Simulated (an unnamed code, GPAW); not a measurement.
# How TeAs2S2 (model structure) absorbs and reflects light, part 2 of 2

Wanted: where TeAs2S2 (model structure) starts to absorb, how strongly, and its refractive index. The cell was made here by substitution or stacking, whether or not such a phase is known. It was built so: All Bi replaced by As and Se replaced by S in the R-3m structure of Bi2TeSe2. The cell is first relaxed with the unnamed code.

GPAW 26.7.0; DFT, PBE, plane-wave PAW (GPAW data sets), scalar-relativistic, RPA, optical limit.

So far: Starting point; Relaxation.

### 3. Ground state

First the ground state: is it a metal or has it a gap?

This step: DFT, PBE, plane-wave PAW (GPAW data sets), scalar-relativistic, ground state (GPAW 26.7.0).

Contents of gs.py:

```python
from ase import Atoms
from ase.dft.bandgap import bandgap
from gpaw import GPAW, PW, FermiDirac

atoms = Atoms(['Te', 'As', 'As', 'S', 'S'],
              cell=[[1.897686345303, 1.095629722298, 10.294028087900],
                    [-1.897686345303, 1.095629722298, 10.294028087900],
                    [0.000000000000, -2.191259444596, 10.294028087900]],
              scaled_positions=[[0.000000000000, 0.000000000000, 0.000000000000],
                                [0.602231093900, 0.602231093900, 0.602231093900],
                                [0.397768906100, 0.397768906100, 0.397768906100],
                                [0.772923750700, 0.772923750700, 0.772923750700],
                                [0.227076249300, 0.227076249300, 0.227076249300]],
              pbc=[True, True, True])
atoms.calc = GPAW(mode=PW(450), xc='PBE', kpts={'size': (7, 7, 7), 'gamma': True},
                  occupations=FermiDirac(0.05), maxiter=150, txt='gs.txt')
print('energy (eV)', atoms.get_potential_energy())
print('Fermi level (eV)', atoms.calc.get_fermi_level())
print('valence electrons', atoms.calc.get_number_of_electrons())
print('gap (eV)', bandgap(atoms.calc, output=None)[0])
print('direct gap (eV)', bandgap(atoms.calc, direct=True, output=None)[0])
atoms.calc.write('gs.gpw')
```

Started as:

```bash
OMP_NUM_THREADS=1 python gs.py
```

Numbers of over 12 decimals in the logs are rounded to 6 here.

The log of the run:

```text
__  _  _
 | _ |_)|_||  |
 |__||  | ||/\| - 26.7.0

Versions:
  Python: 3.12.14
  ASE:    3.29.0
  Numpy:  2.5.5
  Scipy:  1.18.1
  Libxc:  7.0.0

Input parameters:
  mode=PW(ecut=450.000000),
  kpts=MonkhorstPack(size=(7, 7, 7), gamma=True),
  maxiter=150,
  occupations=Occupations(name='fermi-dirac', width=0.05, fixmagmom=False),
  xc=XC(name='PBE')

Diagonalizing LCAO Hamiltonian
Converting LCAO to pw mode

       S

       As

       As

       S

       Te

Atoms  # Å, Bohr magnetons
|   | symbol |         x |         y |         z |    initial magnetic moments |
| 0 |     Te |  0.000000 |  0.000000 |  0.000000 | ( 0.0000,  0.0000,  0.0000) |
| 1 |     As | -0.000000 | -0.000000 | 18.598151 | ( 0.0000,  0.0000,  0.0000) |
| 2 |     As | -0.000000 |  0.000000 | 12.283933 | ( 0.0000,  0.0000,  0.0000) |
| 3 |      S |  0.000000 |  0.000000 | 23.869496 | ( 0.0000,  0.0000,  0.0000) |
| 4 |      S |  0.000000 | -0.000000 |  7.012588 | ( 0.0000,  0.0000,  0.0000) |

Unit cell  # Å
| periodic |         x |         y |         z |   lengths |    angles |
|      yes |  1.897686 |  1.095630 | 10.294028 | 10.524668 | 20.775451 |
|      yes | -1.897686 |  1.095630 | 10.294028 | 10.524668 | 20.775451 |
|      yes |  0.000000 | -2.191259 | 10.294028 | 10.524668 | 20.775451 |

Number of symmetries: 12
Symmetry operations  # r_c * U_cc + t_c -> r_c
|    | kind |            matrix            |
|  0 |  E   |  1, 0, 0,  0, 1, 0,  0, 0, 1 |
|  1 |  σ   |  1, 0, 0,  0, 0, 1,  0, 1, 0 |
|  2 |  σ   |  0, 1, 0,  1, 0, 0,  0, 0, 1 |
|  3 |  C3  |  0, 1, 0,  0, 0, 1,  1, 0, 0 |
|  4 |  C3  |  0, 0, 1,  1, 0, 0,  0, 1, 0 |
|  5 |  σ   |  0, 0, 1,  0, 1, 0,  1, 0, 0 |
|  6 |  C2  |  0, 0,-1,  0,-1, 0, -1, 0, 0 |
|  7 |  S6  |  0, 0,-1, -1, 0, 0,  0,-1, 0 |
|  8 |  S6  |  0,-1, 0,  0, 0,-1, -1, 0, 0 |
|  9 |  C2  |  0,-1, 0, -1, 0, 0,  0, 0,-1 |
| 10 |  C2  | -1, 0, 0,  0, 0,-1,  0,-1, 0 |
| 11 |  i   | -1, 0, 0,  0,-1, 0,  0, 0,-1 |

BZ-sampling:
  Number of BZ points: 343
  Number of IBZ points: 44

  Monkhorst-Pack size: [7, 7, 7]
  Monkhorst-Pack shift: [0, 0, 0]

K-points  # in reciprocal-cell coordinates
|     |                                coordinates |     weight |
|   0 | (  0.00000000,   0.00000000,   0.00000000) | 0.00291545 |
|   1 | (  0.14285714,   0.00000000,  -0.14285714) | 0.01749271 |
|   2 | (  0.14285714,   0.00000000,   0.00000000) | 0.01749271 |
|   3 | (  0.14285714,   0.14285714,  -0.14285714) | 0.01749271 |
|   4 | (  0.14285714,   0.14285714,   0.00000000) | 0.01749271 |
|   5 | (  0.14285714,   0.14285714,   0.14285714) | 0.00583090 |
|   6 | (  0.28571429,  -0.14285714,  -0.14285714) | 0.01749271 |
|   7 | (  0.28571429,   0.00000000,  -0.28571429) | 0.01749271 |
|   8 | (  0.28571429,   0.00000000,  -0.14285714) | 0.03498542 |
|   9 | (  0.28571429,   0.00000000,   0.00000000) | 0.01749271 |
| ... |                                            |            |
|  43 | (  0.42857143,   0.42857143,   0.42857143) | 0.00583090 |

Plane wave coefficients: 2837
Cutoff: 450.000000 eV

Spin-components: 1 (collinear spins)
Bands:           20
Projectors:      25
Spin-degeneracy: 2
Datatype:        complex128

Parallelization:
  kpt:    1
  domain: 1
  band:   1

Density:
  Valence electrons: 28.0
  Components: 1
  Grid points: [54 54 54]
  Charge: 0.0  # |e|

Potential:
  Grid points: [54 54 54]

species:
  Te:
    name:    Tellurium
    id:
    Z:       52.0
    valence: 6
    core:    46
    charge:  0.0  # [|e|]
    compensation charges:
      type: gauss
      rc: 0.36  # [Å]
      lmax: 2
    cutoffs:
      filter: 2.09  # [Å]
      core: 3.17  # [Å]
    projectors
    | kind |    occ | energy [eV] | rcut [Å] |
    |   5s |  2.000 |     -15.089 |    1.180 |
    |   5p |  4.000 |      -5.955 |    1.196 |
    |    s |        |      12.123 |    1.180 |
    |    p |        |      21.256 |    1.196 |
    |    d |        |       0.000 |    1.238 |

    Using partial waves for Te as LCAO basis

  As:
    name:    Arsenic
    id:
    Z:       33.0
    valence: 5
    core:    28
    charge:  0.0  # [|e|]
    compensation charges:
      type: gauss
      rc: 0.33  # [Å]
      lmax: 2
    cutoffs:
      filter: 1.87  # [Å]
      core: 2.96  # [Å]
    projectors
    | kind |    occ | energy [eV] | rcut [Å] |
    |   4s |  2.000 |     -14.487 |    1.058 |
    |   4p |  3.000 |      -5.196 |    1.058 |
    |    s |        |      12.725 |    1.058 |
    |    p |        |      22.016 |    1.058 |
    |    d |        |       0.000 |    1.058 |

    Using partial waves for As as LCAO basis

  S:
    name:    Sulfur
    id:
    Z:       16.0
    valence: 6
    core:    10
    charge:  0.0  # [|e|]
    compensation charges:
      type: gauss
      rc: 0.24  # [Å]
      lmax: 2
    cutoffs:
      filter: 1.77  # [Å]
      core: 1.66  # [Å]
    projectors
    | kind |    occ | energy [eV] | rcut [Å] |
    |   3s |  2.000 |     -17.254 |    0.974 |
    |   3p |  4.000 |      -7.008 |    0.979 |
    |    s |        |       9.957 |    0.974 |
    |    p |        |      20.203 |    0.979 |
    |    d |        |       0.000 |    0.900 |

    Using partial waves for S as LCAO basis

Reference energy: -329511.870429  # eV

eigensolver:
  PPCG
  Converge bands: occupied
  niter=2

density mixing:
  MSR1-Mixer
  Pratt-step length: 0.05
  Maximum mixing coefficient: 0.75
  Old densities: 10
  SVD Regularization: 0.005
  Good broyden scale: 1.0
  Trust region scale: 1.0
  Backstep threshold: 4.0
  History deletion threshold: 6.0
  Fourier metric: weight=20.0, sigma=0.015

occupation numbers:
  Fermi-Dirac:
    width: 0.0500  # eV

poisson solver:
  ecut: 3600.000000  # eV

xc functional:
  name: PBE with 2 nearest neighbor stencil

convergence criteria:
- Maximum [total energy] change in last 3 cyles: 0.0005 eV / valence electron
- Maximum integral of absolute [dens]ity change: 0.0001 electrons / valence electron
- Maximum integral of absolute [eigenst]ate change: 4e-08 eV^2 / valence electron
maximum number of iterations: 150

SCF iterations
|iter     |      energy | eigst |  dens |
|iter:   1||  -21.023637 | -0.33 |       |
|iter:   2||  -20.862428 | -1.98 | -1.08 |
|iter:   3||  -20.603889 | -2.33 | -1.15 |
|iter:   4||  -20.542144 | -2.71 | -1.44 |
|iter:   5||  -20.542455 | -3.63 | -1.76 |
|iter:   6||  -20.540550c| -3.96 | -2.07 |
|iter:   7||  -20.540571c| -5.53 | -3.04 |
|iter:   8||  -20.540574c| -6.71 | -3.55 |
|iter:   9||  -20.540574c| -7.70c| -4.08c|

Converged in 9 steps
Energy contributions relative to reference atoms: (reference = -329511.870429)

Energy contributions:
  Kinetic:          23.811318
  Coulomb:         -25.084910
  Zero:              0.259087
  External:          0.000000
  Xc:              -19.526055
  Entropy:          -0.000028
  Spinorbit:         0.000000
  ----------------------------
  Free energy:     -20.540589
  Extrapolated:    -20.540574

dipole moment: (-0.000000, -0.000000, -131.718383)  # |e|*Ang

Fermi level: 4.909
Eigenvalues  # (at kpt = [0.000, 0.000, 0.000])
| band index |      eig [eV] | occ [0-2] |
|          0 |       -10.030 |     2.000 |
|        ... |               |           |
|          6 |         2.302 |     2.000 |
|          7 |         2.308 |     2.000 |
|          8 |         2.308 |     2.000 |
|          9 |         2.367 |     2.000 |
|         10 |         3.057 |     2.000 |
|         11 |         3.841 |     2.000 |
|         12 |         4.448 |     2.000 |
|         13 |         4.448 |     2.000 |
|         14 |         5.515 |     0.000 |
|         15 |         5.718 |     0.000 |
|         16 |         5.718 |     0.000 |
|         17 |         7.185 |     0.000 |
|         18 |         7.185 |     0.000 |
|         19 |         7.520 |     0.000 |

Gap: 0.869 eV
Transition (v -> c):
  (s=0, k=0, n=13, [0.00, 0.00, 0.00]) -> (s=0, k=42, n=14, [0.43, 0.43, 0.29])
Direct/indirect transitions are different
Direct gap: 0.873 eV
Transition at: (s=0, k=42, n=13, [0.43, 0.43, 0.29])

--- standard output ---
energy (eV) -20.540574
Fermi level (eV) 4.908627
valence electrons 28.0
gap (eV) 0.868752
direct gap (eV) 0.872678
```

Read-outs, printed or worked out from the files:

```
energy                 : -20.54 eV
Fermi energy           : 4.909 eV
gap on the k-mesh      : 0.8688 eV
direct gap on the mesh : 0.8727 eV
electrons              : 28
```

There is a gap, 0.87 eV on this mesh (points off the mesh can give less), so no carriers' term is needed.

### 4. Coarser mesh, 4×4×4

A change of the response mesh tests the sum over the zone.

This step: DFT, PBE, plane-wave PAW (GPAW data sets), scalar-relativistic, bands at fixed density (GPAW 26.7.0).

Contents of nscf.py:

```python
from ase.dft.bandgap import bandgap
from gpaw import GPAW, FermiDirac

calc = GPAW('gs.gpw').fixed_density(kpts={'size': (4, 4, 4), 'gamma': True}, nbands=62, convergence={'bands': 56},
                                    occupations=FermiDirac(0.001), txt='nscf.txt')
print('gap (eV)', bandgap(calc, output=None)[0])
print('direct gap (eV)', bandgap(calc, direct=True, output=None)[0])
print('top band over the Fermi level (eV)', min(calc.get_eigenvalues(kpt=k)[55] for k in range(len(calc.get_ibz_k_points()))) - calc.get_fermi_level())
calc.write('full.gpw', mode='all')
```

Started as:

```bash
OMP_NUM_THREADS=1 python nscf.py
```

The log of the run:

```text
Diagonalizing LCAO Hamiltonian
Converting LCAO to pw mode
convergence criteria:
- Maximum integral of absolute [eigenst]ate change: 4e-08 eV^2 / valence electron
maximum number of iterations: 150

SCF iterations
|iter     |      energy | eigst |  dens |
|iter:   1||             | +3.55 |       |
|iter:   2||             | +2.33 |       |
|iter:   3||             | +1.31 |       |
|iter:   4||             | +0.11 |       |
|iter:   5||             | -0.89 |       |
|iter:   6||             | -1.73 |       |
|iter:   7||             | -2.35 |       |
|iter:   8||             | -3.08 |       |
|iter:   9||             | -3.69 |       |
|iter:  10||             | -4.42 |       |
|iter:  11||             | -5.02 |       |
|iter:  12||             | -5.73 |       |
|iter:  13||             | -6.29 |       |
|iter:  14||             | -6.87 |       |
|iter:  15||             | -7.26 |       |
|iter:  16||             | -7.56c|       |
SCF steps: 16
  __  _  _
 | _ |_)|_||  |
 |__||  | ||/\| - 26.7.0

Versions:
  Python: 3.12.14
  ASE:    3.29.0
  Numpy:  2.5.5
  Scipy:  1.18.1
  Libxc:  7.0.0

Input parameters:
  mode=PW(ecut=450.000000),
  convergence={'bands': 56},
  gpts=array([54, 54, 54]),
  kpts=MonkhorstPack(size=(4, 4, 4), gamma=True),
  maxiter=150,
  nbands=62,
  occupations=Occupations(name='fermi-dirac', width=0.001, fixmagmom=False),
  parallel={},
  xc=XC(name='PBE')

--- standard output ---
gap (eV) 1.053096
direct gap (eV) 1.066809
top band over the Fermi level (eV) 21.332689
```

This step gave:

```
gap on the k-mesh      : 1.053 eV
direct gap on the mesh : 1.067 eV
```

### 5. Dielectric function on the coarser mesh, 4×4×4

The spectrum is a sum over the zone, so the mesh is the first thing to converge.

This step: DFT, PBE, plane-wave PAW (GPAW data sets), scalar-relativistic, RPA, optical limit (GPAW 26.7.0).

Contents of df.py:

```python
from gpaw.response.df import DielectricFunction

df = DielectricFunction('full.gpw', frequencies={'type': 'nonlinear', 'domega0': 0.03, 'omega2': 8},
                        ecut=30,
                        eta=0.15,
                        nbands=56,
                        txt='df.txt')
for direction in ['x']:
    df.get_dielectric_function(xc='RPA', direction=direction, filename=f'df_{direction}.csv')
```

Started as:

```bash
OMP_NUM_THREADS=1 python df.py
```

The log of the run:

```text
Using integrator: PointIntegrator
NonLinearFrequencyDescriptor(from 0.000 to 38.575 eV, 430 points)
Nonperiodic BCs:  [False False False]
Using integrator: PointIntegrator
NonLinearFrequencyDescriptor(from 0.000 to 38.575 eV, 430 points)
Nonperiodic BCs:  [False False False]

Calculating chi0 body with:
    Ground state adapter containing:
    Number of spins: 1
    Number of kpoints: 64
    Number of irreducible kpoints: 13
    Number of completely occupied states: 14
    Number of partially occupied states: 14

    Linear response parametrization:
    q_c: [0.0, 0.0, 0.0]
    Number of frequency points: 430
    Planewave cutoff: 30.0
    Number of bands: 56
    Number of planewaves: 51
    Broadening (eta): 0.15

Integrating chi0 body.

Symmetries of q_c:
    Direct symmetries (Uq -> q): 12
    Indirect symmetries (TUq -> q): 0
In total 12 allowed symmetries.

13 groups of equivalent kpoints. 79.6875% reduction.

Integral kind: spectral function

Calculating chi0 optical extensions with:
    Ground state adapter containing:
    Number of spins: 1
    Number of kpoints: 64
    Number of irreducible kpoints: 13
    Number of completely occupied states: 14
    Number of partially occupied states: 14

    Linear response parametrization:
    Number of frequency points: 430
    Planewave cutoff: 30.0
    Number of bands: 56
    Number of planewaves: 51
    Broadening (eta): 0.15
Integrating chi0 head and wings.

Symmetries of q_c:
    Direct symmetries (Uq -> q): 12
    Indirect symmetries (TUq -> q): 0
In total 12 allowed symmetries.

13 groups of equivalent kpoints. 79.6875% reduction.

Integral kind: spectral function wings
```

Read-outs, printed or worked out from the files:

```
electronic dielectric constant ε∞ along x : 36.91
```

Sum at mesh points, not converged in k; values under the direct gap are tails of Lorentzian lines. The Im ε, E ∥ x by photon energy; read off at these points:

| photon energy (eV) | Im ε, E ∥ x |
| --- | --- |
| 0.00 | 0 |
| 0.50 | 3.44 |
| 1.00 | 35.3 |
| 1.08 | 44.7 |
| 1.50 | 58.2 |
| 2.00 | 20.8 |
| 2.50 | 18.7 |
| 3.00 | 13.2 |
| 3.30 | 20.9 |
| 3.50 | 18.3 |
| 4.00 | 7.26 |
| 4.50 | 6.66 |
| 5.00 | 6.91 |
| 5.50 | 5.02 |
| 6.00 | 2.22 |
| 6.50 | 1.50 |
| 7.00 | 2.40 |
| 7.50 | 2.84 |
| 8.00 | 3.75 |
| 8.50 | 1.98 |
| 9.00 | 1.84 |
| 9.50 | 1.99 |
| 10.00 | 1.66 |
| 10.50 | 1.75 |
| 11.00 | 1.77 |
| 11.50 | 1.09 |
| 12.00 | 0.853 |
| 12.50 | 1.12 |
| 13.00 | 0.881 |
| 13.50 | 0.843 |
| 14.00 | 0.559 |
| 14.50 | 0.477 |
| 15.00 | 0.462 |
| 15.50 | 0.497 |
| 16.00 | 0.543 |
| 16.50 | 0.546 |
| 17.00 | 0.480 |
| 17.50 | 0.714 |
| 18.00 | 0.711 |
| 18.50 | 0.504 |
| 19.00 | 0.366 |
| 19.50 | 0.396 |
| 20.00 | 0.368 |
| 20.50 | 0.283 |
| 21.00 | 0.290 |

The reflectivity at normal incidence, E ∥ x has structure finer than the step of the table below, so its rows give means over 0.5 eV, whole bins alone (the curve runs from 0 to 21.2 eV). Peaks (eV: height): 1.77: 68.8, 3.81: 66.3, 5.61: 68.3, 8.45: 53.6, 9.02: 45.3, 11.18: 46.3, 13.95: 40.0.

Sum at mesh points, not converged in k. Table of reflectivity at normal incidence, E ∥ x by photon energy; means over each step:

photon energy (eV), reflectivity at normal incidence, E ∥ x (%) and a bar from the least value:
```
      0.5       53.8 ########################
      1.0       60.4 ###########################
      1.5       65.3 ##############################
      2.0       61.6 ############################
      2.5       57.6 ##########################
      3.0       47.5 #####################
      3.5       60.8 ############################
      4.0       61.5 ############################
      4.5       52.6 #######################
      5.0       55.4 #########################
      5.5       61.8 ############################
      6.0       63.8 #############################
      6.5       49.5 ######################
      7.0       28.4 ##########
      7.5       29.2 ###########
      8.0       31.4 ############
      8.5       48.1 #####################
      9.0       40.8 #################
      9.5       32.2 ############
     10.0       33.3 #############
     10.5       30.1 ###########
     11.0       39.5 ################
     11.5       40.1 #################
     12.0       35.1 ##############
     12.5       28.4 ##########
     13.0       30.8 ############
     13.5       34.0 #############
     14.0       37.8 ###############
     14.5       31.1 ############
     15.0       22.8 #######
     15.5       16.0 ####
     16.0       13.5 ##
     16.5       13.4 ##
     17.0       10.2 #
     17.5        9.0 
     18.0       15.2 ###
     18.5       18.1 #####
     19.0       15.3 ###
     19.5       11.9 ##
     20.0       12.0 ##
     20.5       10.2 #
```

The loss function −Im 1/ε at q → 0, E ∥ x has structure finer than the step of the table below, so its rows give means over 1 eV, whole bins alone (the curve runs from 0 to 21.2 eV). Peaks (eV: height): 15.1: 2.19, 18.9: 2.49.

Sum at mesh points, not converged in k; values under the direct gap are tails of Lorentzian lines. Table of loss function −Im 1/ε at q → 0, E ∥ x by energy loss; means over each step:

| energy loss (eV) | loss function −Im 1/ε at q → 0, E ∥ x |
| --- | --- |
| 1 | 0.00884 |
| 2 | 0.0352 |
| 3 | 0.0612 |
| 4 | 0.0735 |
| 5 | 0.105 |
| 6 | 0.139 |
| 7 | 0.376 |
| 8 | 0.267 |
| 9 | 0.382 |
| 10 | 0.469 |
| 11 | 0.458 |
| 12 | 0.756 |
| 13 | 0.829 |
| 14 | 1.21 |
| 15 | 2.07 |
| 16 | 1.76 |
| 17 | 1.55 |
| 18 | 1.46 |
| 19 | 2.19 |
| 20 | 2.08 |

Sum at mesh points, not converged in k; values under the direct gap are tails of Lorentzian lines. The Im ε, E ∥ x by photon energy; read off at these points:

| photon energy (eV) | without local fields | with local fields |
| --- | --- | --- |
| 0.00 | 0 | 0 |
| 0.50 | 3.62 | 3.44 |
| 1.00 | 37.3 | 35.3 |
| 1.08 | 46.5 | 44.7 |
| 1.50 | 60.7 | 58.2 |
| 2.00 | 22.4 | 20.8 |
| 2.50 | 19.5 | 18.7 |
| 3.00 | 15.1 | 13.2 |
| 3.26 | 22.4 | 20.5 |
| 3.50 | 16.9 | 18.3 |
| 4.00 | 7.11 | 7.26 |
| 4.50 | 7.61 | 6.66 |
| 5.00 | 7.50 | 6.91 |
| 5.50 | 4.99 | 5.02 |
| 6.00 | 2.62 | 2.22 |
| 6.50 | 1.94 | 1.50 |
| 7.00 | 3.27 | 2.40 |
| 7.50 | 3.97 | 2.84 |
| 8.00 | 5.20 | 3.75 |
| 8.50 | 2.14 | 1.98 |
| 9.00 | 2.15 | 1.84 |
| 9.50 | 2.53 | 1.99 |
| 10.00 | 2.00 | 1.66 |
| 10.50 | 2.09 | 1.75 |
| 11.00 | 1.56 | 1.77 |
| 11.50 | 1.19 | 1.09 |
| 12.00 | 0.987 | 0.853 |
| 12.50 | 1.23 | 1.12 |
| 13.00 | 1.02 | 0.881 |
| 13.50 | 0.850 | 0.843 |
| 14.00 | 0.554 | 0.559 |
| 14.50 | 0.625 | 0.477 |
| 15.00 | 0.564 | 0.462 |
| 15.50 | 0.593 | 0.497 |
| 16.00 | 0.543 | 0.543 |
| 16.50 | 0.549 | 0.546 |
| 17.00 | 0.522 | 0.480 |
| 17.50 | 0.391 | 0.714 |
| 18.00 | 0.239 | 0.711 |
| 18.50 | 0.202 | 0.504 |
| 19.00 | 0.182 | 0.366 |
| 19.50 | 0.180 | 0.396 |
| 20.00 | 0.158 | 0.368 |
| 20.50 | 0.147 | 0.283 |
| 21.00 | 0.157 | 0.290 |

Optical constants at common wavelengths, from n + ik = √ε:

| wavelength (nm) | n | k | R (%) | 1/α |
| --- | --- | --- | --- | --- |
| 1064 | 6.57 | 3.132 | 60.8 | 27 nm |
| 800 | 6.01 | 4.918 | 67.2 | 13 nm |
| 633 | 2.79 | 4.059 | 63.8 | 12 nm |
| 532 | 3.12 | 3.647 | 58.8 | 12 nm |
| 450 | 2.27 | 2.776 | 50.7 | 13 nm |
| 308 | 1.23 | 2.858 | 62.6 | 8.6 nm |
| 248 | 1.31 | 2.643 | 57.5 | 7.5 nm |

Below the direct gap, k and the depth come from the tails of the Lorentzian lines, not from transitions.

Rows near the edge hang on the gap, which this functional as a rule makes too small, and phonon-assisted absorption is left out.

### 6. Summary of results

| Property | Result |
| --- | --- |
| electronic dielectric constant ε∞ along x | 36.9 |

What this shows: At this level (PBE, RPA) TeAs2S2 has ε∞ = 36.9 and n = 7.22 at 1550 nm. The cell grew by 27.0 % in volume. On the mesh the gap is 1.05 eV and the least direct gap 1.07 eV. Local fields change the static value along x from 38.76 to 36.91 (-5 %). Excitons and phonon-assisted transitions are missing; PBE gaps are as a rule too small, which pulls the onset down and ε∞ up. Spin-orbit coupling is left out although heavy atoms are present. The curves end at 21 eV, about where the summed bands run out. The cell grew by 27 % in the relaxation, which can come from the guessed start or, where layers or molecules are weakly bound, from the missing dispersion term; a larger cell lowers ε. The sum runs over mesh points 0.48 Å⁻¹ apart with no interpolation, so peaks are partly noise of the mesh; over so small a direct gap single mesh points weigh heavily, so ε∞, n and their changes from run to run can be far off. Besides steps told in other documents, this task had 1 step that ran out of time; those not told in a step above aren't shown.

[Machine, clock and banner lines and Python warnings are left out of the logs.]

[Logs are printed without paths, hosts, clocks, repeated set-up lines and the standing remarks that a program may print on its own settings, such as how far it seeks lower states.]

[Hosts, paths, dates, database ids (printed as entryN), source tags and the programs' standing remarks are cut or masked in the printed files.]
